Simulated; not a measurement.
# Collinear magnetic orders of NdSbTe, part 3 of 4

Does NdSbTe prefer parallel or opposed moments?

Plane-wave spin-polarised DFT; first run at PBE with U = 6 eV on Nd f; each input names its own settings.

So far, largest site moment (μB): step 2 (order 1, typed as ferro ++) 3.03; step 3 (order 2, typed as antiferro +−) 3.04; step 4 (start 3: antiferro q=(1/2,1/2,0) +−+−) 3.04; step 5 (start 4: antiferro q=(0,1/2,0) +−+−) 3.04.

In doubt: a part-filled 4f shell, where there is one, can sit in one of many states, so energies may not be the lowest and differences between runs may mislead.

### Step 6. Order 5, typed as antiferro q=(0,0,1/2) +−−+

Level of this step: PBE with U = 6 eV on Nd f; plane-wave spin-polarised DFT, collinear, default PAW files, self-consistent single point.

The density is converged from the given moments; the state reached depends on that start.

To compare like with like, the orbital state of the lowest run so far is carried over.

This order needs a doubled cell of 12 atoms.

This run holds the same structure in another cell (b 8.685 → 4.343 Å, c 9.599 → 19.198 Å).

File input.yaml:

```yaml
crystal:
  lattice:
    - [4.34256079, 0.0, 0.0]
    - [0.0, 4.34256079, 0.0]
    - [0.0, 0.0, 19.19753244]
  atoms:
    - { symbol: Nd, position: [0.0, 0.5, 0.362639375], spin: 3.0 }
    - { symbol: Nd, position: [0.0, 0.5, 0.862639375], spin: -3.0 }
    - { symbol: Nd, position: [0.5, 0.0, 0.137360625], spin: -3.0 }
    - { symbol: Nd, position: [0.5, 0.0, 0.637360625], spin: 3.0 }
    - { symbol: Sb, position: [0.0, 0.0, 0.0] }
    - { symbol: Sb, position: [0.0, 0.0, 0.5] }
    - { symbol: Sb, position: [0.5, 0.5, 0.0] }
    - { symbol: Sb, position: [0.5, 0.5, 0.5] }
    - { symbol: Te, position: [0.0, 0.5, 0.187655135] }
    - { symbol: Te, position: [0.0, 0.5, 0.687655135] }
    - { symbol: Te, position: [0.5, 0.0, 0.312344865] }
    - { symbol: Te, position: [0.5, 0.0, 0.812344865] }
magnetization:
  spin_polarized: true
kpoints:
  mp_grid: { grid: [6, 6, 2] }
hamiltonian:
  xc: pbe
  hubbard:
    occupation_matrices:
      a0_more:
        matrix:
          - [0.2272, 0.0, 0.0001, 0.0, -0.4062, 0.0001, 0.0]
          - [0.0, 0.5752, -0.3889, 0.0001, -0.0002, -0.2691, 0.1016]
          - [0.0001, -0.3889, 0.5751, 0.0, -0.0001, -0.1013, 0.2693]
          - [0.0, 0.0001, 0.0, 0.0092, 0.0, 0.0, -0.0001]
          - [-0.4062, -0.0002, -0.0001, 0.0, 0.7785, -0.0001, 0.0]
          - [0.0001, -0.2691, -0.1013, 0.0, -0.0001, 0.4331, -0.3898]
          - [0.0, 0.1016, 0.2693, -0.0001, 0.0, -0.3898, 0.4337]
      a0_less:
        matrix:
          - [0.0074, 0.0, 0.0, 0.0, 0.0004, 0.0, 0.0]
          - [0.0, 0.0066, 0.0005, 0.0, -0.0001, 0.0032, -0.0001]
          - [0.0, 0.0005, 0.0067, 0.0, 0.0, 0.0001, -0.0033]
          - [0.0, 0.0, 0.0, 0.0058, 0.0, 0.0, 0.0]
          - [0.0004, -0.0001, 0.0, 0.0, 0.0056, 0.0, 0.0]
          - [0.0, 0.0032, 0.0001, 0.0, 0.0, 0.0067, 0.0003]
          - [0.0, -0.0001, -0.0033, 0.0, 0.0, 0.0003, 0.0069]
      a1_more:
        matrix:
          - [0.2272, 0.0, 0.0001, 0.0, 0.4062, -0.0001, 0.0]
          - [0.0, 0.5752, 0.3889, -0.0001, -0.0002, -0.2691, -0.1016]
          - [0.0001, 0.3889, 0.5751, 0.0, 0.0001, 0.1013, 0.2693]
          - [0.0, -0.0001, 0.0, 0.0092, 0.0, 0.0, -0.0001]
          - [0.4062, -0.0002, 0.0001, 0.0, 0.7785, -0.0001, 0.0]
          - [-0.0001, -0.2691, 0.1013, 0.0, -0.0001, 0.4331, 0.3898]
          - [0.0, -0.1016, 0.2693, -0.0001, 0.0, 0.3898, 0.4337]
      a1_less:
        matrix:
          - [0.0074, 0.0, 0.0, 0.0, -0.0004, 0.0, 0.0]
          - [0.0, 0.0066, -0.0005, 0.0, -0.0001, 0.0032, 0.0001]
          - [0.0, -0.0005, 0.0067, 0.0, 0.0, -0.0001, -0.0033]
          - [0.0, 0.0, 0.0, 0.0058, 0.0, 0.0, 0.0]
          - [-0.0004, -0.0001, 0.0, 0.0, 0.0056, 0.0, 0.0]
          - [0.0, 0.0032, -0.0001, 0.0, 0.0, 0.0067, -0.0003]
          - [0.0, 0.0001, -0.0033, 0.0, 0.0, -0.0003, 0.0069]
    sites:
      - { site: 0, l: f, u_eff: 6.0, starting_ns: [{ spin: up, occupation_matrix: a0_more }, { spin: down, occupation_matrix: a0_less }] }
      - { site: 1, l: f, u_eff: 6.0, starting_ns: [{ spin: up, occupation_matrix: a0_less }, { spin: down, occupation_matrix: a0_more }] }
      - { site: 2, l: f, u_eff: 6.0, starting_ns: [{ spin: up, occupation_matrix: a1_less }, { spin: down, occupation_matrix: a1_more }] }
      - { site: 3, l: f, u_eff: 6.0, starting_ns: [{ spin: up, occupation_matrix: a1_more }, { spin: down, occupation_matrix: a1_less }] }
scf:
  occupations: { method: fermi_dirac, width: 0.05 }
  lower_state_search: "off"
checkpoint:
  write: ground.run
  compress: false
  write_wavefunctions: false
  write_every: 100000
```

Launch:

```sh
dft run input.yaml --threads 4 --pin off --max-ram 8192MiB --backend cpu --events-out ev --progress --plain --runs-dir out
```

Numbers of over 12 decimals in the logs are rounded to 6 here.

Output:

```text
[...]
Crystal: 12 atoms, lattice volume = 362.024 Å³
Basis set: ecut = 420 eV, 7097 PW (Γ)
Bands: 116, of which v1, the nominal top of the filled ones, is band 90 counted from 1 (89 counted from 0)
Symmetry: 2 space group operations
k-points: 32 of 72 (time reversal used)
[...]
Starting moments: Σ|m| = 12 μB on 4 of 12 sites
[...]
k-point 1 ↑: bands = [... 86 lower, 10.7677, 10.7677, 10.8153, 10.8153, 11.4603, 11.7442, 12.3679, 12.3792, ... 27 higher]
  k-point 2 ↑: bands = [... 86 lower, 10.3346, 10.6651, 10.7429, 11.1163, 12.0477, 12.3541, 12.3631, 12.3651, ... 27 higher]
  k-point 31 ↓: bands = [... 86 lower, 9.6220, 9.6220, 9.6401, 9.6401, 12.3751, 12.3751, 12.3829, 12.3829, ... 27 higher]
Occupation matrices written to <dir>
[key lines of the parts left out:]
SCF converged after 19 iterations (17 of them on 116 bands)
Magnetization: 0.0000 μB (90.0000 up, 90.0000 down)
Free energy (F): -83192.438363 eV
Fermi energy:    11.113408 eV
```

Wall time 3.4 min (4 threads of Arm Neoverse V2, shared host); peak memory 2.8 GiB; 14 min of CPU time.

The run ends antiferromagnetic, with moments up to 3.03 μB, 0.145 meV an atom below the first run in free energy.

### Step 7. Start 6: antiferro q=(0,0,1/2) +−+−

To compare like with like, the orbital state of the lowest run so far is carried over.

The cell is doubled to 12 atoms to hold this order.

input.yaml: that of step 6 with these lines changed.

```diff
@@ -8,4 +8,4 @@
     - { symbol: Nd, position: [0.0, 0.5, 0.862639375], spin: -3.0 }
-    - { symbol: Nd, position: [0.5, 0.0, 0.137360625], spin: -3.0 }
-    - { symbol: Nd, position: [0.5, 0.0, 0.637360625], spin: 3.0 }
+    - { symbol: Nd, position: [0.5, 0.0, 0.137360625], spin: 3.0 }
+    - { symbol: Nd, position: [0.5, 0.0, 0.637360625], spin: -3.0 }
     - { symbol: Sb, position: [0.0, 0.0, 0.0] }
@@ -65,4 +65,4 @@
       - { site: 1, l: f, u_eff: 6.0, starting_ns: [{ spin: up, occupation_matrix: a0_less }, { spin: down, occupation_matrix: a0_more }] }
-      - { site: 2, l: f, u_eff: 6.0, starting_ns: [{ spin: up, occupation_matrix: a1_less }, { spin: down, occupation_matrix: a1_more }] }
-      - { site: 3, l: f, u_eff: 6.0, starting_ns: [{ spin: up, occupation_matrix: a1_more }, { spin: down, occupation_matrix: a1_less }] }
+      - { site: 2, l: f, u_eff: 6.0, starting_ns: [{ spin: up, occupation_matrix: a1_more }, { spin: down, occupation_matrix: a1_less }] }
+      - { site: 3, l: f, u_eff: 6.0, starting_ns: [{ spin: up, occupation_matrix: a1_less }, { spin: down, occupation_matrix: a1_more }] }
 scf:
```

Output:

```text
[...]
Crystal: 12 atoms, lattice volume = 362.024 Å³
Basis set: ecut = 420 eV, 7097 PW (Γ)
Bands: 116, of which v1, the nominal top of the filled ones, is band 90 counted from 1 (89 counted from 0)
Symmetry: 2 space group operations
k-points: 32 of 72 (time reversal used)
[...]
Starting moments: Σ|m| = 12 μB on 4 of 12 sites
[...]
k-point 1 ↑: bands = [... 86 lower, 10.7867, 10.7868, 10.7996, 10.7996, 11.5975, 11.6240, 12.3609, 12.3809, ... 27 higher]
  k-point 2 ↑: bands = [... 86 lower, 10.3435, 10.6825, 10.7147, 11.1178, 12.1061, 12.2884, 12.3654, 12.3656, ... 27 higher]
  k-point 31 ↓: bands = [... 86 lower, 9.6022, 9.6022, 9.6601, 9.6601, 12.3712, 12.3712, 12.3894, 12.3894, ... 27 higher]
Occupation matrices written to <dir>
[key lines of the parts left out:]
SCF converged after 14 iterations (12 of them on 116 bands)
Magnetization: -0.0000 μB (90.0000 up, 90.0000 down)
Free energy (F): -83192.447255 eV
Fermi energy:    11.112854 eV
```

The job ended after 2.9 min (4 threads; peak memory 2.8 GiB).

The run ends antiferromagnetic, with moments up to 3.04 μB, 0.886 meV an atom below the first run in free energy.

### Step 8. Run 7 (antiferro +−)

The same order again, its shells started from the orbital state of the lowest run.

input.yaml: that of step 7 with these lines changed.

```diff
@@ -4,16 +4,10 @@
     - [0.0, 4.34256079, 0.0]
-    - [0.0, 0.0, 19.19753244]
+    - [0.0, 0.0, 9.59876622]
   atoms:
-    - { symbol: Nd, position: [0.0, 0.5, 0.362639375], spin: 3.0 }
-    - { symbol: Nd, position: [0.0, 0.5, 0.862639375], spin: -3.0 }
-    - { symbol: Nd, position: [0.5, 0.0, 0.137360625], spin: 3.0 }
-    - { symbol: Nd, position: [0.5, 0.0, 0.637360625], spin: -3.0 }
+    - { symbol: Nd, position: [0.0, 0.5, 0.72527875], spin: 3.0 }
+    - { symbol: Nd, position: [0.5, 0.0, 0.27472125], spin: -3.0 }
     - { symbol: Sb, position: [0.0, 0.0, 0.0] }
-    - { symbol: Sb, position: [0.0, 0.0, 0.5] }
     - { symbol: Sb, position: [0.5, 0.5, 0.0] }
-    - { symbol: Sb, position: [0.5, 0.5, 0.5] }
-    - { symbol: Te, position: [0.0, 0.5, 0.187655135] }
-    - { symbol: Te, position: [0.0, 0.5, 0.687655135] }
-    - { symbol: Te, position: [0.5, 0.0, 0.312344865] }
-    - { symbol: Te, position: [0.5, 0.0, 0.812344865] }
+    - { symbol: Te, position: [0.0, 0.5, 0.37531027] }
+    - { symbol: Te, position: [0.5, 0.0, 0.62468973] }
 magnetization:
@@ -21,3 +15,3 @@
 kpoints:
-  mp_grid: { grid: [6, 6, 2] }
+  mp_grid: { grid: [6, 6, 4] }
 hamiltonian:
@@ -64,5 +58,3 @@
       - { site: 0, l: f, u_eff: 6.0, starting_ns: [{ spin: up, occupation_matrix: a0_more }, { spin: down, occupation_matrix: a0_less }] }
-      - { site: 1, l: f, u_eff: 6.0, starting_ns: [{ spin: up, occupation_matrix: a0_less }, { spin: down, occupation_matrix: a0_more }] }
-      - { site: 2, l: f, u_eff: 6.0, starting_ns: [{ spin: up, occupation_matrix: a1_more }, { spin: down, occupation_matrix: a1_less }] }
-      - { site: 3, l: f, u_eff: 6.0, starting_ns: [{ spin: up, occupation_matrix: a1_less }, { spin: down, occupation_matrix: a1_more }] }
+      - { site: 1, l: f, u_eff: 6.0, starting_ns: [{ spin: up, occupation_matrix: a1_less }, { spin: down, occupation_matrix: a1_more }] }
 scf:
```

Output:

```text
[...]
Crystal: 6 atoms, lattice volume = 181.012 Å³
Basis set: ecut = 420 eV, 3529 PW (Γ)
Bands: 58, of which v1, the nominal top of the filled ones, is band 45 counted from 1 (44 counted from 0)
Symmetry: 1 space group operations
k-points: 76 of 144 (time reversal used)
[...]
Starting moments: Σ|m| = 6 μB on 2 of 6 sites
[...]
k-point 1 ↑: bands = [... 41 lower, 10.2528, 10.5076, 10.7691, 10.8166, 11.6114, 12.3807, 12.4055, 12.4222, ... 12 higher]
  k-point 2 ↑: bands = [... 41 lower, 9.8401, 10.1994, 10.7782, 10.8270, 11.7819, 12.3838, 12.4045, 12.4086, ... 12 higher]
  k-point 75 ↓: bands = [... 41 lower, 9.4028, 9.4076, 9.5843, 9.5985, 12.3779, 12.3827, 12.4068, 12.4861, ... 12 higher]
Occupation matrices written to <dir>
[key lines of the parts left out:]
SCF converged after 18 iterations (16 of them on 58 bands)
Magnetization: -0.0000 μB (45.0000 up, 45.0000 down)
Free energy (F): -41596.223696 eV
Fermi energy:    11.113547 eV
```

Elapsed: 1.7 min, on 4 threads; peak memory 1.7 GiB; 6.9 min of CPU time.

The run ends antiferromagnetic, with moments up to 3.04 μB, 0.897 meV an atom below the first run in free energy.

It ends on the same state as the earlier run of this order.

### Step 9. Order 8, typed as antiferro q=(1/2,1/2,0) +−+−

The same order again, its shells started from the orbital state of the lowest run.

input.yaml: that of step 8 with these lines changed.

```diff
@@ -2,12 +2,18 @@
   lattice:
-    - [4.34256079, 0.0, 0.0]
-    - [0.0, 4.34256079, 0.0]
+    - [8.68512158, 0.0, 0.0]
+    - [4.34256079, 4.34256079, 0.0]
     - [0.0, 0.0, 9.59876622]
   atoms:
-    - { symbol: Nd, position: [0.0, 0.5, 0.72527875], spin: 3.0 }
-    - { symbol: Nd, position: [0.5, 0.0, 0.27472125], spin: -3.0 }
+    - { symbol: Nd, position: [0.75, 0.5, 0.72527875], spin: 3.0 }
+    - { symbol: Nd, position: [0.25, 0.5, 0.72527875], spin: -3.0 }
+    - { symbol: Nd, position: [0.25, 0.0, 0.27472125], spin: 3.0 }
+    - { symbol: Nd, position: [0.75, 0.0, 0.27472125], spin: -3.0 }
     - { symbol: Sb, position: [0.0, 0.0, 0.0] }
+    - { symbol: Sb, position: [0.5, 0.0, 0.0] }
+    - { symbol: Sb, position: [0.0, 0.5, 0.0] }
     - { symbol: Sb, position: [0.5, 0.5, 0.0] }
-    - { symbol: Te, position: [0.0, 0.5, 0.37531027] }
-    - { symbol: Te, position: [0.5, 0.0, 0.62468973] }
+    - { symbol: Te, position: [0.75, 0.5, 0.37531027] }
+    - { symbol: Te, position: [0.25, 0.5, 0.37531027] }
+    - { symbol: Te, position: [0.25, 0.0, 0.62468973] }
+    - { symbol: Te, position: [0.75, 0.0, 0.62468973] }
 magnetization:
@@ -15,3 +21,3 @@
 kpoints:
-  mp_grid: { grid: [6, 6, 4] }
+  mp_grid: { grid: [3, 6, 4] }
 hamiltonian:
@@ -58,3 +64,5 @@
       - { site: 0, l: f, u_eff: 6.0, starting_ns: [{ spin: up, occupation_matrix: a0_more }, { spin: down, occupation_matrix: a0_less }] }
-      - { site: 1, l: f, u_eff: 6.0, starting_ns: [{ spin: up, occupation_matrix: a1_less }, { spin: down, occupation_matrix: a1_more }] }
+      - { site: 1, l: f, u_eff: 6.0, starting_ns: [{ spin: up, occupation_matrix: a0_less }, { spin: down, occupation_matrix: a0_more }] }
+      - { site: 2, l: f, u_eff: 6.0, starting_ns: [{ spin: up, occupation_matrix: a1_more }, { spin: down, occupation_matrix: a1_less }] }
+      - { site: 3, l: f, u_eff: 6.0, starting_ns: [{ spin: up, occupation_matrix: a1_less }, { spin: down, occupation_matrix: a1_more }] }
 scf:
```

Output:

```text
[...]
Crystal: 12 atoms, lattice volume = 362.024 Å³
Basis set: ecut = 420 eV, 7085 PW (Γ)
Bands: 116, of which v1, the nominal top of the filled ones, is band 90 counted from 1 (89 counted from 0)
Symmetry: 1 space group operations
k-points: 38 of 72 (time reversal used)
[...]
Starting moments: Σ|m| = 12 μB on 4 of 12 sites
[...]
k-point 1 ↑: bands = [... 86 lower, 10.2607, 10.5071, 10.7921, 10.7932, 11.5936, 12.3776, 12.3822, 12.3823, ... 27 higher]
  k-point 2 ↑: bands = [... 86 lower, 9.8391, 10.2061, 10.8019, 10.8028, 11.7644, 12.3801, 12.3825, 12.3839, ... 27 higher]
  k-point 37 ↓: bands = [... 86 lower, 10.1096, 10.1238, 10.6003, 10.6158, 11.8363, 11.8372, 12.3781, 12.3841, ... 27 higher]
Occupation matrices written to <dir>
[key lines of the parts left out:]
SCF converged after 19 iterations (17 of them on 116 bands)
Magnetization: 0.0000 μB (90.0000 up, 90.0000 down)
Free energy (F): -83192.444616 eV
Fermi energy:    11.112715 eV
```

Elapsed: 2.3 min, on 4 threads; peak memory 2.9 GiB.

The run ends antiferromagnetic, with moments up to 3.04 μB, 0.666 meV an atom below the first run in free energy.

It ends on the same state as the earlier run of this order.

(Part 3 of 4 ends here.)

[Logs and program files are shortened in this print: banners, set-up blocks, solver, clock and traceback lines can be left out without a mark of their own.]

[Logs are printed without paths, hosts, clocks, repeated set-up lines and the standing remarks that a program may print on its own settings, such as how far it seeks lower states.]

[Hosts, paths, dates, database ids (printed as entryN), source tags and the programs' standing remarks are cut or masked in the printed files.]

[Where a cell is said to come from a database of computed structures, the database is the Materials Project.]
